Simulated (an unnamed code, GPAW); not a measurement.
# CdClF (model structure) sheet: optical absorption, part 2 of 2

Wanted: the polarisability per area and the absorbance of a CdClF (model structure) sheet. The structure is a model built here, which may or may not match a known phase. The cell is first relaxed with the unnamed code.

GPAW 26.7.0; DFT, revPBE, plane-wave PAW (GPAW data sets), scalar-relativistic, RPA, optical limit.

So far: Set-up; Relaxation.

## Step 3: Ground state

First the ground state: is it a metal or has it a gap?

This step: DFT, revPBE, plane-wave PAW (GPAW data sets), scalar-relativistic, ground state (GPAW 26.7.0).

The cell differs from the one that the last finished run ended in (c 28.881 → 18.875 Å).

Contents of gs.py:

```python
from ase import Atoms
from ase.dft.bandgap import bandgap
from gpaw import GPAW, PW, FermiDirac

atoms = Atoms(['Cd', 'Cl', 'F'],
              cell=[[4.211946322900, 0.000000000000, 0.000000000000],
                    [0.000000000000, 3.883231615500, 0.000000000000],
                    [0.000000000000, 0.000000000000, 18.874857450000]],
              scaled_positions=[[0.000000000000, 0.000000000000, 0.510386034800],
                                [0.500000000000, 0.000000000000, 0.436860714400],
                                [0.000000000000, 0.500000000000, 0.563139285600]],
              pbc=[True, True, False])
atoms.calc = GPAW(mode=PW(400), xc='revPBE', kpts={'size': (5, 6, 1), 'gamma': True},
                  occupations=FermiDirac(0.05), maxiter=150, txt='gs.txt')
print('energy (eV)', atoms.get_potential_energy())
print('Fermi level (eV)', atoms.calc.get_fermi_level())
print('valence electrons', atoms.calc.get_number_of_electrons())
print('gap (eV)', bandgap(atoms.calc, output=None)[0])
print('direct gap (eV)', bandgap(atoms.calc, direct=True, output=None)[0])
atoms.calc.write('gs.gpw')
```

On the command line:

```sh
> OMP_NUM_THREADS=1 python gs.py
```

Numbers of over 12 decimals in the logs are rounded to 6 here.

The program printed:

```text
__  _  _
 | _ |_)|_||  |
 |__||  | ||/\| - 26.7.0

Versions:
  Python: 3.12.14
  ASE:    3.29.0
  Numpy:  2.5.5
  Scipy:  1.18.1
  Libxc:  7.0.0

Input parameters:
  mode=PW(ecut=400.0),
  kpts=MonkhorstPack(size=(5, 6, 1), gamma=True),
  maxiter=150,
  occupations=Occupations(name='fermi-dirac', width=0.05, fixmagmom=False),
  xc=XC(name='revPBE')

Diagonalizing LCAO Hamiltonian
Converting LCAO to pw mode
   .---------.
  /|         |
 * |         |
 | |         |
 | |         |
 | |         |
 | |         |
 | |         |
 | |         |
 | |         |
 | |         |
 |F|         |
 | |         |
 Cd|         |
 | |         |
 | |  Cl     |
 | |         |
 | |         |
 | |         |
 | |         |
 | |         |
 | |         |
 | |         |
 | .---------.
 |/         /
 *---------*

Atoms  # Å, Bohr magnetons
|   | symbol |        x |        y |         z |    initial magnetic moments |
| 0 |     Cd | 0.000000 | 0.000000 |  9.633464 | ( 0.0000,  0.0000,  0.0000) |
| 1 |     Cl | 2.105973 | 0.000000 |  8.245684 | ( 0.0000,  0.0000,  0.0000) |
| 2 |      F | 0.000000 | 1.941616 | 10.629174 | ( 0.0000,  0.0000,  0.0000) |

Unit cell  # Å
| periodic |        x |        y |         z |   lengths |    angles |
|      yes | 4.211946 | 0.000000 |  0.000000 |  4.211946 | 90.000000 |
|      yes | 0.000000 | 3.883232 |  0.000000 |  3.883232 | 90.000000 |
|       no | 0.000000 | 0.000000 | 18.874857 | 18.874857 | 90.000000 |

Number of symmetries: 4
Symmetry operations  # r_c * U_cc + t_c -> r_c
|   | kind |            matrix            |
| 0 |  E   |  1, 0, 0,  0, 1, 0,  0, 0, 1 |
| 1 |  σ   |  1, 0, 0,  0,-1, 0,  0, 0, 1 |
| 2 |  σ   | -1, 0, 0,  0, 1, 0,  0, 0, 1 |
| 3 |  C2  | -1, 0, 0,  0,-1, 0,  0, 0, 1 |

BZ-sampling:
  Number of BZ points: 30
  Number of IBZ points: 12

  Monkhorst-Pack size: [5, 6, 1]
  Monkhorst-Pack shift: [0.0, 0.083333, 0.0]

K-points  # in reciprocal-cell coordinates
|     |                                coordinates |     weight |
|   0 | (  0.00000000,   0.00000000,   0.00000000) | 0.03333333 |
|   1 | (  0.00000000,   0.16666667,   0.00000000) | 0.06666667 |
|   2 | (  0.00000000,   0.33333333,   0.00000000) | 0.06666667 |
|   3 | (  0.00000000,   0.50000000,   0.00000000) | 0.03333333 |
|   4 | (  0.20000000,   0.00000000,   0.00000000) | 0.06666667 |
|   5 | (  0.20000000,   0.16666667,   0.00000000) | 0.13333333 |
|   6 | (  0.20000000,   0.33333333,   0.00000000) | 0.13333333 |
|   7 | (  0.20000000,   0.50000000,   0.00000000) | 0.06666667 |
|   8 | (  0.40000000,   0.00000000,   0.00000000) | 0.06666667 |
|   9 | (  0.40000000,   0.16666667,   0.00000000) | 0.13333333 |
| ... |                                            |            |
|  11 | (  0.40000000,   0.50000000,   0.00000000) | 0.06666667 |

Plane wave coefficients: 5641
Cutoff: 400.0 eV

Spin-components: 1 (collinear spins)
Bands:           17
Projectors:      16
Spin-degeneracy: 2
Datatype:        complex128

Parallelization:
  kpt:    1
  domain: 1
  band:   1

Density:
  Valence electrons: 26.0
  Components: 1
  Grid points: [20 18 90]
  Charge: 0.0  # |e|

Potential:
  Grid points: [20 18 90]

species:
  Cd:
    name:    Cadmium
    id:
    Z:       48.0
    valence: 12
    core:    36
    charge:  0.0  # [|e|]
    compensation charges:
      type: gauss
      rc: 0.38  # [Å]
      lmax: 2
    cutoffs:
      filter: 2.12  # [Å]
      core: 2.62  # [Å]
    projectors
    | kind |    occ | energy [eV] | rcut [Å] |
    |   5s |  2.000 |      -5.557 |    1.191 |
    |   5p |  0.000 |      -1.140 |    1.228 |
    |   4d | 10.000 |     -11.696 |    1.164 |
    |    s |        |      21.654 |    1.191 |
    |    p |        |      26.071 |    1.228 |
    |    d |        |      15.516 |    1.164 |

    Using partial waves for Cd as LCAO basis

  Cl:
    name:    Chlorine
    id:
    Z:       17.0
    valence: 7
    core:    10
    charge:  0.0  # [|e|]
    compensation charges:
      type: gauss
      rc: 0.25  # [Å]
      lmax: 2
    cutoffs:
      filter: 1.40  # [Å]
      core: 1.49  # [Å]
    projectors
    | kind |    occ | energy [eV] | rcut [Å] |
    |   3s |  2.000 |     -20.668 |    0.794 |
    |   3p |  5.000 |      -8.559 |    0.794 |
    |    s |        |       6.544 |    0.794 |
    |    p |        |      18.652 |    0.794 |
    |    d |        |       0.000 |    0.794 |

    Using partial waves for Cl as LCAO basis

  F:
    name:    Fluorine
    id:
    Z:       9.0
    valence: 7
    core:    2
    charge:  0.0  # [|e|]
    compensation charges:
      type: gauss
      rc: 0.20  # [Å]
      lmax: 2
    cutoffs:
      filter: 1.14  # [Å]
      core: 0.74  # [Å]
    projectors
    | kind |    occ | energy [eV] | rcut [Å] |
    |   2s |  2.000 |     -29.933 |    0.635 |
    |   2p |  5.000 |     -11.043 |    0.635 |
    |    s |        |      -2.721 |    0.635 |
    |    p |        |      16.168 |    0.635 |
    |    d |        |       0.000 |    0.635 |

    Using partial waves for F as LCAO basis

Reference energy: -167453.004111  # eV

eigensolver:
  PPCG
  Converge bands: occupied
  niter=2

density mixing:
  MSR1-Mixer
  Pratt-step length: 0.05
  Maximum mixing coefficient: 0.75
  Old densities: 10
  SVD Regularization: 0.005
  Good broyden scale: 1.0
  Trust region scale: 1.0
  Backstep threshold: 4.0
  History deletion threshold: 6.0
  Fourier metric: weight=20.0, sigma=0.015

occupation numbers:
  Fermi-Dirac:
    width: 0.0500  # eV

poisson solver:
  ecut: 3200.0  # eV

xc functional:
  name: revPBE with 2 nearest neighbor stencil

convergence criteria:
- Maximum [total energy] change in last 3 cyles: 0.0005 eV / valence electron
- Maximum integral of absolute [dens]ity change: 0.0001 electrons / valence electron
- Maximum integral of absolute [eigenst]ate change: 4e-08 eV^2 / valence electron
maximum number of iterations: 150

SCF iterations
|iter     |      energy | eigst |  dens |
|iter:   1||   -8.621334 | -0.71 |       |
|iter:   2||   -8.294971 | -1.86 | -1.07 |
|iter:   3||   -7.261306 | -0.74 | -1.11 |
|iter:   4||   -7.237888 | -2.41 | -1.53 |
|iter:   5||   -7.234310 | -2.91 | -1.86 |
|iter:   6||   -7.233259c| -3.50 | -2.40 |
|iter:   7||   -7.233442c| -4.61 | -2.88 |
|iter:   8||   -7.233450c| -5.68 | -3.42 |
|iter:   9||   -7.233452c| -6.97 | -3.92 |
|iter:  10||   -7.233452c| -8.00c| -4.49c|

Converged in 10 steps
Energy contributions relative to reference atoms: (reference = -167453.004111)

Energy contributions:
  Kinetic:          19.993450
  Coulomb:         -17.232062
  Zero:              0.316357
  External:          0.000000
  Xc:              -10.311197
  Entropy:          -0.000000
  Spinorbit:         0.000000
  ----------------------------
  Free energy:      -7.233452
  Extrapolated:     -7.233452

dipole moment: (-26.337268, -27.128831, 0.025307)  # |e|*Ang

Fermi level: -4.377
Eigenvalues  # (at kpt = [0.000, 0.000, 0.000])
| band index |      eig [eV] | occ [0-2] |
|          0 |       -26.612 |     2.000 |
|        ... |               |           |
|          5 |       -11.830 |     2.000 |
|          6 |       -11.626 |     2.000 |
|          7 |        -7.860 |     2.000 |
|          8 |        -7.682 |     2.000 |
|          9 |        -7.568 |     2.000 |
|         10 |        -6.530 |     2.000 |
|         11 |        -6.496 |     2.000 |
|         12 |        -5.905 |     2.000 |
|         13 |        -2.612 |     0.000 |
|         14 |         0.195 |     0.000 |
|         15 |         1.413 |     0.000 |
|         16 |         1.784 |     0.000 |

Gap: 3.230 eV
Transition (v -> c):
  (s=0, k=8, n=12, [0.40, 0.00, 0.00]) -> (s=0, k=0, n=13, [0.00, 0.00, 0.00])
Direct/indirect transitions are different
Direct gap: 3.293 eV
Transition at: (s=0, k=0, n=12, [0.00, 0.00, 0.00])
vacuum-level: 1.791  # V

--- standard output ---
energy (eV) -7.233452
Fermi level (eV) -4.377150
valence electrons 26.0
gap (eV) 3.229942
direct gap (eV) 3.292907
```

This step gave:

```
energy                 : -7.233 eV
Fermi energy           : -4.377 eV
gap on the k-mesh      : 3.230 eV
direct gap on the mesh : 3.293 eV
electrons              : 26
```

There is a gap, 3.23 eV on this mesh (points off the mesh can give less), so no carriers' term is needed.

## Step 4: Bands for the response

At the fixed density, many empty bands are solved on the mesh of the response, since the spectrum sums over them.

This step: DFT, revPBE, plane-wave PAW (GPAW data sets), scalar-relativistic, bands at fixed density (GPAW 26.7.0).

Contents of nscf.py:

```python
from ase.dft.bandgap import bandgap
from gpaw import GPAW, FermiDirac

calc = GPAW('gs.gpw').fixed_density(kpts={'size': (18, 18, 1), 'gamma': True}, nbands=65, convergence={'bands': 59},
                                    occupations=FermiDirac(0.001), txt='nscf.txt')
print('gap (eV)', bandgap(calc, output=None)[0])
print('direct gap (eV)', bandgap(calc, direct=True, output=None)[0])
print('top band over the Fermi level (eV)', min(calc.get_eigenvalues(kpt=k)[58] for k in range(len(calc.get_ibz_k_points()))) - calc.get_fermi_level())
calc.write('full.gpw', mode='all')
```

On the command line:

```sh
> OMP_NUM_THREADS=1 python nscf.py
```

The program printed:

```text
Diagonalizing LCAO Hamiltonian
Converting LCAO to pw mode
convergence criteria:
- Maximum integral of absolute [eigenst]ate change: 4e-08 eV^2 / valence electron
maximum number of iterations: 150

SCF iterations
|iter     |      energy | eigst |  dens |
|iter:   1||             | +3.55 |       |
|iter:   2||             | +2.16 |       |
|iter:   3||             | +1.15 |       |
|iter:   4||             | -0.11 |       |
|iter:   5||             | -1.14 |       |
|iter:   6||             | -2.01 |       |
|iter:   7||             | -2.78 |       |
|iter:   8||             | -3.56 |       |
|iter:   9||             | -4.29 |       |
|iter:  10||             | -5.02 |       |
|iter:  11||             | -5.71 |       |
|iter:  12||             | -6.40 |       |
|iter:  13||             | -6.99 |       |
|iter:  14||             | -7.47c|       |
SCF steps: 14
  __  _  _
 | _ |_)|_||  |
 |__||  | ||/\| - 26.7.0

Versions:
  Python: 3.12.14
  ASE:    3.29.0
  Numpy:  2.5.5
  Scipy:  1.18.1
  Libxc:  7.0.0

Input parameters:
  mode=PW(ecut=400.0),
  convergence={'bands': 59},
  gpts=array([20, 18, 90]),
  kpts=MonkhorstPack(size=(18, 18, 1), gamma=True),
  maxiter=150,
  nbands=65,
  occupations=Occupations(name='fermi-dirac', width=0.001, fixmagmom=False),
  parallel={},
  xc=XC(name='revPBE')

--- standard output ---
gap (eV) 3.222872
direct gap (eV) 3.292907
top band over the Fermi level (eV) 19.003354
```

Read-outs, printed or worked out from the files:

| Item | Value |
| --- | --- |
| gap on the k-mesh | 3.223 eV |

## Step 5: Dielectric function, RPA

Transitions between filled and empty bands, summed over the zone, give the optical response, so mesh, band count and broadening shape it.

The induced potential is part of this response.

This step: DFT, revPBE, plane-wave PAW (GPAW data sets), scalar-relativistic, RPA, optical limit (GPAW 26.7.0).

Contents of df.py:

```python
from gpaw.response.df import DielectricFunction

df = DielectricFunction('full.gpw', frequencies={'type': 'nonlinear', 'domega0': 0.03, 'omega2': 8},
                        ecut=50,
                        eta=0.1,
                        nbands=59,
                        truncation='2D',
                        txt='df.txt')
for direction in ['x', 'y', 'z']:
    df.get_polarizability(xc='RPA', direction=direction, filename=f'df_{direction}.csv')
```

On the command line:

```sh
> OMP_NUM_THREADS=1 python df.py
```

The program printed:

```text
Using integrator: PointIntegrator
NonLinearFrequencyDescriptor(from 0.000 to 43.235 eV, 446 points)
Nonperiodic BCs:  [False False  True]
Using integrator: PointIntegrator
NonLinearFrequencyDescriptor(from 0.000 to 43.235 eV, 446 points)
Nonperiodic BCs:  [False False  True]

Calculating chi0 body with:
    Ground state adapter containing:
    Number of spins: 1
    Number of kpoints: 324
    Number of irreducible kpoints: 100
    Number of completely occupied states: 13
    Number of partially occupied states: 13

    Linear response parametrization:
    q_c: [0.0, 0.0, 0.0]
    Number of frequency points: 446
    Planewave cutoff: 50.0
    Number of bands: 59
    Number of planewaves: 249
    Broadening (eta): 0.1

Integrating chi0 body.

Symmetries of q_c:
    Direct symmetries (Uq -> q): 4
    Indirect symmetries (TUq -> q): 4
In total 8 allowed symmetries.

100 groups of equivalent kpoints. 69.135802% reduction.

Integral kind: spectral function

Calculating chi0 optical extensions with:
    Ground state adapter containing:
    Number of spins: 1
    Number of kpoints: 324
    Number of irreducible kpoints: 100
    Number of completely occupied states: 13
    Number of partially occupied states: 13

    Linear response parametrization:
    Number of frequency points: 446
    Planewave cutoff: 50.0
    Number of bands: 59
    Number of planewaves: 249
    Broadening (eta): 0.1
Integrating chi0 head and wings.

Symmetries of q_c:
    Direct symmetries (Uq -> q): 4
    Indirect symmetries (TUq -> q): 4
In total 8 allowed symmetries.

100 groups of equivalent kpoints. 69.135802% reduction.

Integral kind: spectral function wings
```

Read-outs, printed or worked out from the files:

| Item | Value |
| --- | --- |
| static polarisability along x | 0.6596 Å |
| strongest absorbance peak | 10.68 eV |
| peak absorbance | 5.472 % |

The absorbance of the free sheet has structure finer than the step of the table below, so its rows give means over 0.5 eV, whole bins alone (the curve runs from 0 to 19.0 eV). Peaks (eV: height): E ∥ x 5.77: 3.82, 8.77: 4.79, 10.66: 5.46, 13.43: 3.81; E ∥ y 6.18: 2.90, 10.59: 4.84, 12.18: 4.85, 14.87: 3.68.

Values under the direct gap are tails of Lorentzian lines. The absorbance of the free sheet by photon energy; means over each step:

```csv
photon energy (eV),E ∥ x (%),E ∥ y (%)
0.5,5.5e-4,3.5e-4
1.0,0.00220,0.00143
1.5,0.00545,0.00361
2.0,0.0114,0.00795
2.5,0.0230,0.0185
3.0,0.0505,0.0829
3.5,0.179,0.549
4.0,1.50,0.640
4.5,2.15,0.569
5.0,2.56,0.776
5.5,3.28,1.43
6.0,2.94,2.32
6.5,2.32,2.19
7.0,2.66,1.83
7.5,2.06,1.83
8.0,2.89,1.74
8.5,4.32,1.78
9.0,4.07,2.58
9.5,3.64,2.93
10.0,3.59,3.18
10.5,4.62,4.33
11.0,4.61,4.11
11.5,3.81,4.60
12.0,2.97,4.71
12.5,2.83,4.24
13.0,3.12,3.70
13.5,3.66,3.16
14.0,3.33,2.58
14.5,2.76,3.25
15.0,2.50,3.44
15.5,2.45,3.05
16.0,2.63,3.37
16.5,2.61,2.82
17.0,2.57,2.52
17.5,2.76,2.23
18.0,2.40,2.19
18.5,2.33,2.53
```

The Im polarisability per area has structure finer than the step of the table below, so its rows give means over 0.5 eV, whole bins alone (the curve runs from 0 to 19.0 eV). Peaks (eV: height): E ∥ x 5.77: 1.08, 8.70: 0.902, 10.66: 0.851; E ∥ y 3.64: 0.288, 6.18: 0.759, 10.59: 0.754, 14.87: 0.403; E ∥ z 6.02: 0.0832, 17.07: 0.322.

Values under the direct gap are tails of Lorentzian lines. Table of Im polarisability per area by photon energy; means over each step:

```csv
photon energy (eV),E ∥ x (Å),E ∥ y (Å),E ∥ z (Å)
0.5,0.00159,0.00102,1.5e-4
1.0,0.00338,0.00219,3.0e-4
1.5,0.00563,0.00373,4.8e-4
2.0,0.00886,0.00617,7.0e-4
2.5,0.0143,0.0115,0.00103
3.0,0.0262,0.0423,0.00159
3.5,0.0792,0.246,0.00325
4.0,0.591,0.253,0.0189
4.5,0.768,0.200,0.0363
5.0,0.824,0.244,0.0446
5.5,0.968,0.414,0.0637
6.0,0.796,0.619,0.0807
6.5,0.574,0.542,0.0694
7.0,0.614,0.419,0.0472
7.5,0.442,0.390,0.0323
8.0,0.583,0.348,0.0326
8.5,0.834,0.334,0.0568
9.0,0.742,0.462,0.0677
9.5,0.626,0.498,0.0894
10.0,0.585,0.516,0.101
10.5,0.725,0.678,0.0995
11.0,0.691,0.613,0.122
11.5,0.541,0.658,0.141
12.0,0.401,0.647,0.153
12.5,0.366,0.558,0.179
13.0,0.388,0.464,0.174
13.5,0.442,0.380,0.189
14.0,0.387,0.297,0.223
14.5,0.309,0.364,0.278
15.0,0.269,0.373,0.289
15.5,0.254,0.319,0.276
16.0,0.265,0.343,0.276
16.5,0.256,0.277,0.297
17.0,0.244,0.239,0.319
17.5,0.254,0.205,0.304
18.0,0.215,0.195,0.272
18.5,0.203,0.220,0.278
```

Re polarisability per area against photon energy:

```csv
photon energy (eV),E ∥ x (Å),E ∥ y (Å),E ∥ z (Å)
0.0,0.660,0.497,0.203
0.5,0.664,0.499,0.204
1.0,0.676,0.507,0.205
1.5,0.698,0.521,0.207
2.0,0.733,0.545,0.209
2.5,0.789,0.586,0.214
3.0,0.882,0.674,0.220
3.5,1.08,0.679,0.230
4.0,1.28,0.560,0.249
4.5,0.895,0.538,0.242
5.0,0.754,0.713,0.240
5.5,0.495,0.666,0.246
6.0,0.187,0.637,0.221
6.5,0.237,0.224,0.201
7.0,0.238,0.304,0.190
7.5,0.245,0.271,0.214
8.0,0.499,0.308,0.237
8.5,0.316,0.363,0.257
9.0,0.0459,0.404,0.255
9.5,0.0136,0.362,0.262
10.0,0.111,0.361,0.262
10.5,0.147,0.328,0.253
11.0,-0.163,0.150,0.283
11.5,-0.235,0.107,0.260
12.0,-0.186,-0.00503,0.285
12.5,-0.133,-0.161,0.253
13.0,-0.0464,-0.127,0.245
13.5,-0.144,-0.184,0.272
14.0,-0.180,-0.0736,0.282
14.5,-0.232,-0.0336,0.255
15.0,-0.150,-0.118,0.192
15.5,-0.144,-0.0982,0.181
16.0,-0.107,-0.112,0.159
16.5,-0.142,-0.158,0.179
17.0,-0.117,-0.133,0.127
17.5,-0.137,-0.113,0.0831
18.0,-0.135,-0.0744,0.0758
18.5,-0.126,-0.0340,0.0747
```

## Step 6: Results

- static polarisability along x: 0.660 Å
- strongest absorbance peak: 10.7 eV
- peak absorbance: 5.47 %

At this level (revPBE, RPA) the CdClF sheet has a static in-plane polarisability of 0.66 Å and absorbs 0.0 % of green light at normal incidence (E ∥ x). In the base run the highest peak of the absorbance is 5.5 % of normally incident light, at 10.68 eV (E ∥ x, up to 19 eV). On the mesh the gap is 3.22 eV and the least direct gap 3.29 eV, so on this mesh the band edges lie at different points. Excitons and phonon-assisted transitions are missing; revPBE gaps are as a rule too small, which pulls the onset down and the polarisability up. The sum runs over mesh points, so small or evenly spaced maxima can still be ripples of the mesh. The curves end at 19 eV, about where the summed bands run out. GPAW gives the polarisability directly, with the Coulomb interaction cut off across the sheet. In this version of GPAW the matrix elements of the optical limit are incomplete, which can lower ε − 1 by up to a tenth where first-row anions or d states rule, and shift it by more in d metals.

[Machine, clock and banner lines and Python warnings are left out of the logs.]

[Logs are printed without paths, hosts, clocks, repeated set-up lines and the standing remarks that a program may print on its own settings, such as how far it seeks lower states.]

[Hosts, paths, dates, database ids (printed as entryN), source tags and the programs' standing remarks are cut or masked in the printed files.]
